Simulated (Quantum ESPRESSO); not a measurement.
## TbSb: energy against a fixed spin moment

How stiff is the total moment of TbSb, and does E(M) have further minima?

Calculated with Quantum ESPRESSO 7.5; PBE; plane waves with SSSP 1.3 efficiency PBE potentials, no spin-orbit coupling.

Report form: the programs' logs are mostly left out.

## 1. The starting structure

Symmetry: Fm-3m, No. 225, cubic system. Conventional cell: a = 6.170 Å, b = 6.170 Å, c = 6.170 Å, α = 90.00°, β = 90.00°, γ = 90.00°. Nearest to Tb lie 6 Sb at 3.08 Å. Nearest to Sb lie 6 Tb at 3.08 Å. Farther neighbours are not listed.

Structure file:

```cif
data_structure
_symmetry_space_group_name_H-M 'Fm-3m'
_symmetry_Int_Tables_number 225
_cell_length_a 6.1700
_cell_length_b 6.1700
_cell_length_c 6.1700
_cell_angle_alpha 90.000
_cell_angle_beta 90.000
_cell_angle_gamma 90.000
_cell_volume 234.89
loop_
_atom_site_label
_atom_site_type_symbol
_atom_site_symmetry_multiplicity
_atom_site_Wyckoff_symbol
_atom_site_fract_x
_atom_site_fract_y
_atom_site_fract_z
_atom_site_occupancy
Tb1 Tb 4 b 0.50000 0.00000 0.00000 1
Sb1 Sb 4 a 0.00000 0.00000 0.00000 1
```

The cell comes from the Crystallography Open Database.

## 2. The free run

ASE passes magmoms on as starting_magnetization. pw.x reads values of 1 or more as Bohr magnetons; where all are smaller, it reads them as fractions of the valence charge.

The input, pw.py:

```python
from ase import Atoms
from ase.calculators.espresso import Espresso, EspressoProfile

atoms = Atoms(['Tb', 'Sb'],
    cell=[[0.0, 3.085, 3.085],
         [3.085, 0.0, 3.085],
         [3.085, 3.085, 0.0]],
    scaled_positions=[[0.5, 0.5, 0.5],
         [0.0, 0.0, 0.0]],
    pbc=True,
    magmoms=[6.0, 0.0])
input_data = {
    'control': {'calculation': 'scf', 'prefix': 'pwscf', 'outdir': './tmp', 'disk_io': 'nowf'},
    'system': {'ecutwfc': 50.0, 'ecutrho': 400.0, 'nbnd': 27, 'occupations': 'smearing', 'smearing': 'fd', 'degauss': 0.00734986, 'nspin': 2},
    'electrons': {'conv_thr': 4e-09, 'electron_maxstep': 150, 'mixing_beta': 0.3},
}
atoms.calc = Espresso(
    profile=EspressoProfile(command='mpirun -n 2 pw.x -nk 2', pseudo_dir='pseudo'),
    pseudopotentials={'Tb': 'Tb.paw.z_19.atompaw.wentzcovitch.v1.2.upf', 'Sb': 'sb_pbe_v1.4.uspp.F.UPF'},
    input_data=input_data,
    kpts=(8, 8, 8),
    koffset=(0, 0, 0))
atoms.get_potential_energy()
energy = atoms.calc.results['free_energy']
print(f'free energy: {energy:.6f} eV')
print('site moments (muB):', atoms.get_magnetic_moments().round(3))
```

The input, espresso.pwi:

```
&CONTROL
   calculation      = 'scf'
   outdir           = './tmp'
   prefix           = 'pwscf'
   disk_io          = 'nowf'
   pseudo_dir       = 'pseudo'
/
&SYSTEM
   nbnd             = 27
   ecutwfc          = 50.0
   ecutrho          = 400.0
   occupations      = 'smearing'
   degauss          = 0.00734986
   smearing         = 'fd'
   nspin            = 2
   starting_magnetization(1) = 6.0
   starting_magnetization(2) = 0.0
   ntyp             = 2
   nat              = 2
   ibrav            = 0
/
&ELECTRONS
   electron_maxstep = 150
   conv_thr         = 4e-09
   mixing_beta      = 0.3
/
&IONS
/
&CELL
/
&FCP
/
&RISM
/
ATOMIC_SPECIES
Tb  158.92535 Tb.paw.z_19.atompaw.wentzcovitch.v1.2.upf
Sb  121.76 sb_pbe_v1.4.uspp.F.UPF

K_POINTS automatic
8 8 8  0 0 0

CELL_PARAMETERS angstrom
0.00000000000000 3.08500000000000 3.08500000000000
3.08500000000000 0.00000000000000 3.08500000000000
3.08500000000000 3.08500000000000 0.00000000000000

ATOMIC_POSITIONS angstrom
Tb  3.0850000000 3.0850000000 3.0850000000  
Sb  0.0000000000 0.0000000000 0.0000000000
```

On the command line:

```console
$ OMP_NUM_THREADS=1 python3 pw.py > pw.log
```

It took 1.9 min on 2 MPI ranks of Arm Neoverse V1, shared host; peak memory 0.77 GiB; 3.8 min of CPU time.

Spin moment in the atom's sphere by atom:

```csv
atom,spin moment in the atom's sphere (μB)
Tb1,5.89
Sb2,-0.02
```

This step gave:

| Property | Result |
| --- | --- |
| smearing term TS | 0.2802 eV |
| magnetization | 5.941 μB |
| absolute magnetization | 5.978 μB |
| final state | ferromagnetic |

## 3. Moment fixed at 0 μB

The two spin channels are filled to separate Fermi energies, so that the total moment meets the target. Half of the up one less the down one is the slope dE/dM.

Changes to pw.py since step 2:

```diff
@@ -10,6 +10,6 @@
     pbc=True,
-    magmoms=[6.0, 0.0])
+    magmoms=[0.3, 0.0])
 input_data = {
     'control': {'calculation': 'scf', 'prefix': 'pwscf', 'outdir': './tmp', 'disk_io': 'nowf'},
-    'system': {'ecutwfc': 50.0, 'ecutrho': 400.0, 'nbnd': 27, 'occupations': 'smearing', 'smearing': 'fd', 'degauss': 0.00734986, 'nspin': 2},
+    'system': {'ecutwfc': 50.0, 'ecutrho': 400.0, 'nbnd': 28, 'occupations': 'smearing', 'smearing': 'fd', 'degauss': 0.00734986, 'nspin': 2, 'tot_magnetization': 0.0},
     'electrons': {'conv_thr': 4e-09, 'electron_maxstep': 150, 'mixing_beta': 0.3},
```

On the command line:

```console
$ OMP_NUM_THREADS=1 python3 pw.py > pw.log
```

It took 2.4 min on 2 MPI ranks; peak memory 0.77 GiB.

Numbers from this step:

```yaml
magnetization: 0 μB
absolute_magnetization: 0 μB
half_the_difference_of_the_two_fermi_energies: 0 meV
largest_moment: 0 μB
```

## 4. Moment fixed at 0.802 μB

Changes to pw.py since step 3:

```diff
@@ -10,6 +10,6 @@
     pbc=True,
-    magmoms=[0.3, 0.0])
+    magmoms=[0.802, 0.0])
 input_data = {
     'control': {'calculation': 'scf', 'prefix': 'pwscf', 'outdir': './tmp', 'disk_io': 'nowf'},
-    'system': {'ecutwfc': 50.0, 'ecutrho': 400.0, 'nbnd': 28, 'occupations': 'smearing', 'smearing': 'fd', 'degauss': 0.00734986, 'nspin': 2, 'tot_magnetization': 0.0},
+    'system': {'ecutwfc': 50.0, 'ecutrho': 400.0, 'nbnd': 29, 'occupations': 'smearing', 'smearing': 'fd', 'degauss': 0.00734986, 'nspin': 2, 'tot_magnetization': 0.802},
     'electrons': {'conv_thr': 4e-09, 'electron_maxstep': 150, 'mixing_beta': 0.3},
```

On the command line:

```console
$ OMP_NUM_THREADS=1 python3 pw.py > pw.log
```

Elapsed: 2.7 min, on 2 MPI ranks; peak memory 0.77 GiB; 5.4 min of CPU time.

Spin moment in the atom's sphere by atom:

```csv
atom,spin moment in the atom's sphere (μB)
Tb1,1.03
Sb2,-0.10
```

Numbers from this step:

```yaml
magnetization: 0.802 μB
absolute_magnetization: 1.33 μB
half_the_difference_of_the_two_fermi_energies: -288.1 meV
```

## 5. Moment fixed at 1.604 μB

Changes to pw.py since step 4:

```diff
@@ -10,6 +10,6 @@
     pbc=True,
-    magmoms=[0.802, 0.0])
+    magmoms=[1.604, 0.0])
 input_data = {
     'control': {'calculation': 'scf', 'prefix': 'pwscf', 'outdir': './tmp', 'disk_io': 'nowf'},
-    'system': {'ecutwfc': 50.0, 'ecutrho': 400.0, 'nbnd': 29, 'occupations': 'smearing', 'smearing': 'fd', 'degauss': 0.00734986, 'nspin': 2, 'tot_magnetization': 0.802},
+    'system': {'ecutwfc': 50.0, 'ecutrho': 400.0, 'nbnd': 29, 'occupations': 'smearing', 'smearing': 'fd', 'degauss': 0.00734986, 'nspin': 2, 'tot_magnetization': 1.604},
     'electrons': {'conv_thr': 4e-09, 'electron_maxstep': 150, 'mixing_beta': 0.3},
```

On the command line:

```console
$ OMP_NUM_THREADS=1 python3 pw.py > pw.log
```

It took 2.5 min on 2 MPI ranks; peak memory 0.77 GiB; 5.1 min of CPU time.

Numbers from this step:

```yaml
magnetization: 1.604 μB
absolute_magnetization: 2.819 μB
half_the_difference_of_the_two_fermi_energies: -747.4 meV
largest_moment: 2.190 μB
```

## 6. All moments

The runs not shown differ in the target, the start and the number of states alone. The point at 5.94 μB is the free run, entered with slope zero.

Table of energy over the lowest by total spin moment:

| total spin moment (μB a cell) | energy over the lowest (meV a cell) |
| --- | --- |
| 0.00 | 5215 |
| 0.80 | 4891 |
| 1.60 | 4609 |
| 2.41 | 3811 |
| 3.21 | 2796 |
| 4.01 | 1644 |
| 4.81 | 675 |
| 5.62 | 77.8 |
| 5.94 | 0 |
| 6.42 | 188 |
| 7.22 | 979 |
| 8.02 | 2129 |

Table of dE/dM by total spin moment:

```
total spin moment (μB a cell)  dE/dM (meV/μB)
                         0.00         0.00393
                         0.80            -288
                         1.60            -747
                         2.41           -1065
                         3.21           -1438
                         4.01           -1359
                         4.81           -1026
                         5.62            -411
                         5.94               0
                         6.42             712
                         7.22            1261
                         8.02            1574
```

Table of largest site moment by total spin moment:

```csv
total spin moment (μB a cell),largest site moment (μB)
0.00,1.6e-5
0.80,1.03
1.60,2.19
2.41,3.27
3.21,4.51
4.01,5.15
4.81,5.48
5.62,5.78
5.94,5.89
6.42,6.08
7.22,6.38
8.02,6.69
```

## 7. Summary of results

| Property | Result |
| --- | --- |
| moment of the free run | 5.94 μB a cell |
| energy at zero total moment | 5215 meV a cell over the lowest |
| ΔE/ΔM² from the lowest point to 6.42 and to 5.62 μB | 832 and 730 meV/μB² |

At zero total moment the site moments vanish, so the 5215 meV a cell is the energy of forming them. The points show one minimum alone. The cell holds one seeded atom, so opposed orders, which may lie lower, cannot form in it. Open 4f shells have many stationary orbital fillings, so the state need not be the lowest, and spin-only moments miss the orbital part. Without a U the 4f states are treated as itinerant, which they seldom are. Energies are free energies at an electronic temperature of 1160 K, which lowers moments and differences where the moments are itinerant.

[Logs and program files are shortened in this print: banners, set-up blocks, solver, clock and traceback lines can be left out without a mark of their own.]

[Logs are printed without paths, hosts, clocks, repeated set-up lines and the standing remarks that a program may print on its own settings, such as how far it seeks lower states.]

[Hosts, paths, dates, database ids (printed as entryN), source tags and the programs' standing remarks are cut or masked in the printed files.]

[Where a cell is said to come from a database of computed structures, the database is the Materials Project.]
